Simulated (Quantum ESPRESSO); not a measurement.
# NaFeO2: energy against a fixed spin moment

Wanted: E(M) for NaFeO2 from a parallel start.

Calculated with Quantum ESPRESSO 7.5; PBEsol with U = 4.5 eV on Fe d (ortho-atomic projectors); plane waves with GBRV 1.5 PBEsol potentials, no spin-orbit coupling.

## 1. The structure

Symmetry: R-3m, No. 166, trigonal system. Conventional cell: a = 3.018 Å, b = 3.018 Å, c = 16.011 Å, α = 90.00°, β = 90.00°, γ = 120.00°. Nearest to Na lie 6 O at 2.35 Å. Nearest to Fe lie 6 O at 2.06 Å. Nearest to O lie 3 Fe at 2.06 Å and 3 Na at 2.35 Å. Farther neighbours and most contacts between anions are not listed.

As a file:

```cif
data_structure
_symmetry_space_group_name_H-M 'R-3m:H'
_symmetry_Int_Tables_number 166
_cell_length_a 3.0180
_cell_length_b 3.0180
_cell_length_c 16.0112
_cell_angle_alpha 90.000
_cell_angle_beta 90.000
_cell_angle_gamma 120.000
_cell_volume 126.30
loop_
_atom_site_label
_atom_site_type_symbol
_atom_site_symmetry_multiplicity
_atom_site_Wyckoff_symbol
_atom_site_fract_x
_atom_site_fract_y
_atom_site_fract_z
_atom_site_occupancy
Na1 Na 3 a 0.00000 0.00000 0.00000 1
Fe1 Fe 3 b 0.33333 0.66667 0.16667 1
O1 O 6 c 0.66667 0.33333 0.09847 1
```

The cell comes from Materials Project 2023-11-01, a database of computed structures, and need not be the stable phase.

## 2. The free run

Input file pw.in:

```
&CONTROL
  calculation = 'scf'
  prefix = 'pwscf'
  outdir = './tmp'
  pseudo_dir = './pseudo'
  disk_io = 'nowf'
  tprnfor = .true.
  tstress = .true.
/
&SYSTEM
  ibrav = 0
  celldm(1) = 8
  nat = 4
  ntyp = 3
  ecutwfc = 40
  ecutrho = 280
  nbnd = 29
  occupations = 'smearing'
  smearing = 'fd'
  degauss = 0.00999582
  nspin = 2
  starting_magnetization(1) = 0
  starting_magnetization(2) = 0.25
  starting_magnetization(3) = 0
/
&ELECTRONS
  conv_thr = 8d-09
  electron_maxstep = 150
  mixing_beta = 0.3
/
ATOMIC_SPECIES
Na     22.9898 na_pbesol_v1.5.uspp.F.UPF
Fe     55.8450 fe_pbesol_v1.5.uspp.F.UPF
O      15.9990 o_pbesol_v1.2.uspp.F.UPF
CELL_PARAMETERS alat
   0.3564502976293    0.2057966752795    1.2606964659090
  -0.3564502976293    0.2057966752795    1.2606964659090
   0.0000000000000   -0.4115933505589    1.2606964659090
ATOMIC_POSITIONS crystal
Na      0.0000000000    0.0000000000    0.0000000000
Fe      0.5000000000    0.5000000000    0.5000000000
O       0.7651388400    0.7651388400    0.7651388400
O       0.2348611600    0.2348611600    0.2348611600
K_POINTS automatic
8 8 8 0 0 0
HUBBARD {ortho-atomic}
U Fe-3d 4.5000
```

On the command line:

```console
$ OMP_NUM_THREADS=1 mpirun -n 2 pw.x -nk 2 -in pw.in > pw.out
```

What it wrote:

```text
Program PWSCF v.7.5 starts

     Message from routine setup:
     using ibrav=0 with symmetry is DISCOURAGED, use correct ibrav instead

     K-points division:     npool     =       2
     Subspace diagonalization in iterative solution of the eigenvalue problem:

     G-vector sticks info
     --------------------
     sticks:   dense  smooth     PW     G-vecs:    dense   smooth      PW
     Sum        1305     747    255                22505     9743    1991

     Using Slab Decomposition

     bravais-lattice index     =            0
     lattice parameter (alat)  =       8.0000  a.u.
     unit-cell volume          =     284.0986 (a.u.)^3
     number of atoms/cell      =            4
     number of atomic types    =            3
     number of electrons       =        37.00
     number of Kohn-Sham states=           29
     kinetic-energy cutoff     =      40.0000  Ry
     charge density cutoff     =     280.0000  Ry
     scf convergence threshold =      8.0E-09
     mixing beta               =       0.3000
     number of iterations used =            8  plain     mixing
     Exchange-correlation= SLA  PW   PSX  PSC
                           (   1   4  10   8   0   0   0)
     Hubbard projectors: ortho-atomic
     Hubbard parameters of DFT+U (Dudarev formulation) in eV:
     U(Fe-3d) =  4.5000

     Internal variables: lda_plus_u =T, lda_plus_u_kind = 0

     Internal variables: orbital_resolved =F, hub_pot_fix =F, apply_U = F

     celldm(1)=   8.000000  celldm(2)=   0.000000  celldm(3)=   0.000000
     celldm(4)=   0.000000  celldm(5)=   0.000000  celldm(6)=   0.000000

     crystal axes: (cart. coord. in units of alat)
               a(1) = (   0.356450   0.205797   1.260696 )
               a(2) = (  -0.356450   0.205797   1.260696 )
               a(3) = (   0.000000  -0.411593   1.260696 )

     reciprocal axes: (cart. coord. in units 2 pi/alat)
               b(1) = (  1.402720  0.809861  0.264404 )
               b(2) = ( -1.402720  0.809861  0.264404 )
               b(3) = (  0.000000 -1.619722  0.264404 )

     PseudoPot. # 1 for Na read from file:
     na_pbesol_v1.5.uspp.F.UPF
     Pseudo is Ultrasoft, Zval =  9.0
     Generated by new atomic code, or converted to UPF format
     Using radial grid of  819 points,  5 beta functions with:
                l(1) =   0
                l(2) =   0
                l(3) =   1
                l(4) =   1
                l(5) =   2
     Q(r) pseudized with  8 coefficients,  rinner =    1.250   1.250   1.250
                                                       1.250   1.250

     PseudoPot. # 2 for Fe read from file:
     fe_pbesol_v1.5.uspp.F.UPF
     Pseudo is Ultrasoft + core correction, Zval = 16.0
     Generated by new atomic code, or converted to UPF format
     Using radial grid of  861 points,  6 beta functions with:
                l(1) =   0
                l(2) =   0
                l(3) =   1
                l(4) =   1
                l(5) =   2
                l(6) =   2
     Q(r) pseudized with  8 coefficients,  rinner =    1.000   1.000   1.000
                                                       1.000   1.000

     PseudoPot. # 3 for O  read from file:
     o_pbesol_v1.2.uspp.F.UPF
     Pseudo is Ultrasoft + core correction, Zval =  6.0
     Generated by new atomic code, or converted to UPF format
     Using radial grid of  737 points,  5 beta functions with:
                l(1) =   0
                l(2) =   0
                l(3) =   1
                l(4) =   1
                l(5) =   2
     Q(r) pseudized with  8 coefficients,  rinner =    0.900   0.900   0.900
                                                       0.900   0.900

     atomic species   valence    mass     pseudopotential
     Na                9.00    22.98980     Na( 1.00)
     Fe               16.00    55.84500     Fe( 1.00)
     O                 6.00    15.99900     O ( 1.00)

     Starting magnetic structure
     atomic species   magnetization
     Na              0.000
     Fe              0.250
     O               0.000

     12 Sym. Ops., with inversion, found

   Cartesian axes

     site n.     atom                  positions (alat units)
         1        Na     tau(   1) = (   0.0000000   0.0000000   0.0000000  )
         2        Fe     tau(   2) = (   0.0000000   0.0000000   1.8910447  )
         3        O      tau(   3) = (  -0.0000000   0.0000000   2.8938235  )
         4        O      tau(   4) = (   0.0000000   0.0000000   0.8882659  )

     number of k points=    65  Fermi-Dirac smearing, width (Ry)=  0.0100
                       cart. coord. in units 2pi/alat
        k(    1) = (   0.0000000   0.0000000   0.0000000), wk =   0.0019531
        k(    2) = (   0.0000000  -0.2024652   0.0330505), wk =   0.0117188
        k(    3) = (   0.0000000  -0.4049304   0.0661010), wk =   0.0117188
        k(    4) = (   0.0000000  -0.6073956   0.0991515), wk =   0.0117188
        k(    5) = (   0.0000000   0.8098608  -0.1322021), wk =   0.0058594
        [... 60 further k-points ...]

     Dense  grid:    22505 G-vectors     FFT dimensions: (  60,  60,  60)

     Smooth grid:     9743 G-vectors     FFT dimensions: (  45,  45,  45)

     Check: negative core charge=   -0.000029
     Generating pointlists ...
     new r_m :   0.2290 (alat units)  1.8318 (a.u.) for type    1
     new r_m :   0.2004 (alat units)  1.6029 (a.u.) for type    2
     new r_m :   0.2004 (alat units)  1.6029 (a.u.) for type    3

     Initial potential from superposition of free atoms

     starting charge      35.9936, renormalised to      37.0000

     STARTING HUBBARD OCCUPATIONS:

     =================== HUBBARD OCCUPATIONS ===================
     ------------------------ ATOM    2 ------------------------
     Tr[ns(  2)] (up, down, total) =   5.00000  0.00000  5.00000
     Atomic magnetic moment for atom   2 =   5.00000
     [... lines left out ...]
     Number of occupied Hubbard levels =    5.0000

     Atomic wfc used for Hubbard projectors are orthogonalized

     Starting wfcs are   26 randomized atomic wfcs +    3 random wfcs

     Self-consistent Calculation

     iteration #  1     ecut=    40.00 Ry     beta= 0.30
     Davidson diagonalization with overlap
     ethr =  1.00E-02,  avg # of iterations =  5.0

     =================== HUBBARD OCCUPATIONS ===================
     ------------------------ ATOM    2 ------------------------
     Tr[ns(  2)] (up, down, total) =   4.96372  0.33723  5.30096
     Atomic magnetic moment for atom   2 =   4.62649
     [... lines left out ...]
     Number of occupied Hubbard levels =    5.3010

     total energy              =    -409.66839163 Ry
     estimated scf accuracy    <       0.91815005 Ry

     total magnetization       =     5.00 Bohr mag/cell
     absolute magnetization    =     5.00 Bohr mag/cell

     iteration #  2     ecut=    40.00 Ry     beta= 0.30
     Davidson diagonalization with overlap
     ethr =  2.48E-03,  avg # of iterations =  1.6

     total energy              =    -409.79989359 Ry
     estimated scf accuracy    <       0.17348588 Ry

     total magnetization       =     4.95 Bohr mag/cell
     absolute magnetization    =     4.95 Bohr mag/cell

     iteration #  3     ecut=    40.00 Ry     beta= 0.30
     Davidson diagonalization with overlap
     ethr =  4.69E-04,  avg # of iterations =  1.8

     total energy              =    -409.81654763 Ry
     estimated scf accuracy    <       0.04267849 Ry

     total magnetization       =     5.00 Bohr mag/cell
     absolute magnetization    =     5.00 Bohr mag/cell

     [... further iterations left out ...]

     iteration #  9     ecut=    40.00 Ry     beta= 0.30
     Davidson diagonalization with overlap
     ethr =  2.53E-08,  avg # of iterations =  2.0

     total energy              =    -409.82492548 Ry
     estimated scf accuracy    <       0.00000206 Ry

     total magnetization       =     5.00 Bohr mag/cell
     absolute magnetization    =     5.00 Bohr mag/cell

     iteration # 10     ecut=    40.00 Ry     beta= 0.30
     Davidson diagonalization with overlap
     ethr =  5.56E-09,  avg # of iterations =  2.0

     total energy              =    -409.82492602 Ry
     estimated scf accuracy    <       0.00000031 Ry

     total magnetization       =     5.00 Bohr mag/cell
     absolute magnetization    =     5.00 Bohr mag/cell

     iteration # 11     ecut=    40.00 Ry     beta= 0.30
     Davidson diagonalization with overlap
     ethr =  8.43E-10,  avg # of iterations =  2.0

     total energy              =    -409.82492613 Ry
     estimated scf accuracy    <       0.00000003 Ry

     total magnetization       =     5.00 Bohr mag/cell
     absolute magnetization    =     5.00 Bohr mag/cell

     iteration # 12     ecut=    40.00 Ry     beta= 0.30
     Davidson diagonalization with overlap
     ethr =  7.15E-11,  avg # of iterations =  2.0

     Magnetic moment per site  (integrated on atomic sphere of radius R)
     atom   1 (R=0.229)  charge=  8.0035  magn=  0.0075
     atom   2 (R=0.200)  charge= 13.1142  magn=  4.0051
     atom   3 (R=0.200)  charge=  5.6155  magn=  0.3072
     atom   4 (R=0.200)  charge=  5.6155  magn=  0.3072

     End of self-consistent calculation

     =================== HUBBARD OCCUPATIONS ===================
     ------------------------ ATOM    2 ------------------------
     Tr[ns(  2)] (up, down, total) =   4.98493  0.72014  5.70508
     Atomic magnetic moment for atom   2 =   4.26479
     [... lines left out ...]
     Number of occupied Hubbard levels =    5.7051

     Number of k-points >= 100: set verbosity='high' to print the bands.

     the Fermi energy is     9.5051 ev

!    total energy              =    -409.82492617 Ry
     estimated scf accuracy    <          2.4E-09 Ry
     smearing contrib. (-TS)   =      -0.00005541 Ry
     internal energy E=F+TS    =    -409.82487076 Ry

     The total energy is F=E-TS. E is the sum of the following terms:
     one-electron contribution =    -242.02892866 Ry
     hartree contribution      =     137.29706379 Ry
     xc contribution           =     -57.60983168 Ry
     ewald contribution        =    -247.58007130 Ry
     Hubbard energy            =       0.09689709 Ry

     total magnetization       =     5.00 Bohr mag/cell
     absolute magnetization    =     5.00 Bohr mag/cell

     convergence has been achieved in  12 iterations

     Forces acting on atoms (cartesian axes, Ry/au):

     atom    1 type  1   force =    -0.00000000   -0.00000000    0.00000000
     atom    2 type  2   force =     0.00000000    0.00000000    0.00000000
     atom    3 type  3   force =    -0.00000000   -0.00000000    0.00234430
     atom    4 type  3   force =     0.00000000   -0.00000000   -0.00234430

     Total force =     0.003315     Total SCF correction =     0.000145

     Computing stress (Cartesian axis) and pressure

          total   stress  (Ry/bohr**3)                   (kbar)     P=       22.96
   0.00016237  -0.00000000  -0.00000000           23.89       -0.00       -0.00
   0.00000000   0.00016237  -0.00000000            0.00       23.89       -0.00
  -0.00000000  -0.00000000   0.00014358           -0.00       -0.00       21.12

=------------------------------------------------------------------------------=
   JOB DONE.
=------------------------------------------------------------------------------=
```

Elapsed: 1.8 min, on 2 MPI ranks of Arm Neoverse V2, shared host; peak memory 0.34 GiB; 3.6 min of CPU time.

Spin moment in the atom's sphere by atom:

```csv
atom,spin moment in the atom's sphere (μB)
Na1,0.01
Fe2,4.01
O3,0.31
O4,0.31
```

Numbers from this step:

| Property | Result |
| --- | --- |
| smearing term TS | 7.54e-4 eV |
| pressure | 2.296 GPa |
| magnetization | 4.999 μB |
| absolute magnetization | 5.002 μB |
| final state | ferromagnetic |

## 3. Moment fixed at 0 μB

The two spin channels are filled to separate Fermi energies, so that the total moment meets the target. Half of the up one less the down one is the slope dE/dM.

pw.in, as its differences from that of step 2:

```diff
@@ -16,3 +16,3 @@
   ecutrho = 280
-  nbnd = 29
+  nbnd = 30
   occupations = 'smearing'
@@ -22,4 +22,5 @@
   starting_magnetization(1) = 0
-  starting_magnetization(2) = 0.25
+  starting_magnetization(2) = 0.0125
   starting_magnetization(3) = 0
+  tot_magnetization = 0
 /
```

What it wrote:

```text
     [... lines left out ...]
Program PWSCF v.7.5 starts
     [... lines left out ...]
     number of atoms/cell      =            4
     [... lines left out ...]
     number of electrons       =        37.00 (up:  18.50, down:  18.50)
     number of Kohn-Sham states=           30
     kinetic-energy cutoff     =      40.0000  Ry
     charge density cutoff     =     280.0000  Ry
     scf convergence threshold =      8.0E-09
     [... lines left out ...]
     12 Sym. Ops., with inversion, found
     [... lines left out ...]
     number of k points=    65  Fermi-Dirac smearing, width (Ry)=  0.0100
     [... lines left out ...]
     iteration # 55     ecut=    40.00 Ry     beta= 0.30
     [... lines left out ...]
[key lines of the parts left out:]
total energy              =    -409.64179818 Ry
total magnetization       =     0.00 Bohr mag/cell
```

Elapsed: 7 min, on 2 MPI ranks; peak memory 0.33 GiB.

Residual by cycle:

cycle, log10 residual and a bar from the least value:
```
        1        0.8 ##############################
        6       -1.2 ################
       11        0.0 #########################
       15       -2.1 ##########
       20       -1.5 ##############
       25       -2.8 #####
       30       -3.5 
       35       -3.5 
       40       -3.5 
       44       -3.5 
       49       -2.5 #######
       54       -2.2 #########
```

The run was cut off at its time limit.

After 54 cycles the residual stands at 0.0062.

## 4. Moment fixed at 0.675 μB

pw.in, as its differences from that of step 3:

```diff
@@ -16,3 +16,3 @@
   ecutrho = 280
-  nbnd = 30
+  nbnd = 31
   occupations = 'smearing'
@@ -22,5 +22,5 @@
   starting_magnetization(1) = 0
-  starting_magnetization(2) = 0.0125
+  starting_magnetization(2) = 0.0422
   starting_magnetization(3) = 0
-  tot_magnetization = 0
+  tot_magnetization = 0.675
 /
```

What it wrote:

```text
     [... lines left out ...]
Program PWSCF v.7.5 starts
     [... lines left out ...]
     number of atoms/cell      =            4
     [... lines left out ...]
     number of electrons       =        37.00 (up:  18.84, down:  18.16)
     number of Kohn-Sham states=           31
     kinetic-energy cutoff     =      40.0000  Ry
     charge density cutoff     =     280.0000  Ry
     scf convergence threshold =      8.0E-09
     [... lines left out ...]
     12 Sym. Ops., with inversion, found
     [... lines left out ...]
     number of k points=    65  Fermi-Dirac smearing, width (Ry)=  0.0100
     [... lines left out ...]
     iteration # 21     ecut=    40.00 Ry     beta= 0.30
     [... lines left out ...]
     Magnetic moment per site  (integrated on atomic sphere of radius R)
     atom   1 (R=0.229)  charge=  7.9959  magn= -0.0012
     atom   2 (R=0.200)  charge= 13.2772  magn=  0.8091
     atom   3 (R=0.200)  charge=  5.5402  magn= -0.1018
     atom   4 (R=0.200)  charge=  5.5402  magn= -0.1018
     [... lines left out ...]
     Tr[ns(  2)] (up, down, total) =   3.53270  2.63168  6.16438
     [... lines left out ...]
     the spin up/dw Fermi energies are     7.5946   10.1868 ev
!    total energy              =    -409.69590257 Ry
     estimated scf accuracy    <          1.5E-10 Ry
     smearing contrib. (-TS)   =      -0.00876883 Ry
     [... lines left out ...]
     total magnetization       =     0.67 Bohr mag/cell
     absolute magnetization    =     1.14 Bohr mag/cell
     convergence has been achieved in  21 iterations
     [... lines left out ...]
     Total force =     0.095074     Total SCF correction =     0.000004
     [... lines left out ...]
          total   stress  (Ry/bohr**3)                   (kbar)     P=     -160.96
     [... lines left out ...]
```

Elapsed: 3 min, on 2 MPI ranks; peak memory 0.35 GiB.

Spin moment in the atom's sphere by atom:

```csv
atom,spin moment in the atom's sphere (μB)
Na1,-0.001
Fe2,0.809
O3,-0.102
O4,-0.102
```

Numbers from this step:

```
magnetization                                 : 0.675 μB
absolute magnetization                        : 1.143 μB
half the difference of the two Fermi energies : -1296 meV
```

(Part 1 of 2 ends here.)

[Logs and program files are shortened in this print: banners, set-up blocks, solver, clock and traceback lines can be left out without a mark of their own.]

[Logs are printed without paths, hosts, clocks, repeated set-up lines and the standing remarks that a program may print on its own settings, such as how far it seeks lower states.]

[Hosts, paths, dates, database ids (printed as entryN), source tags and the programs' standing remarks are cut or masked in the printed files.]

[Where a cell is said to come from a database of computed structures, the database is the Materials Project.]
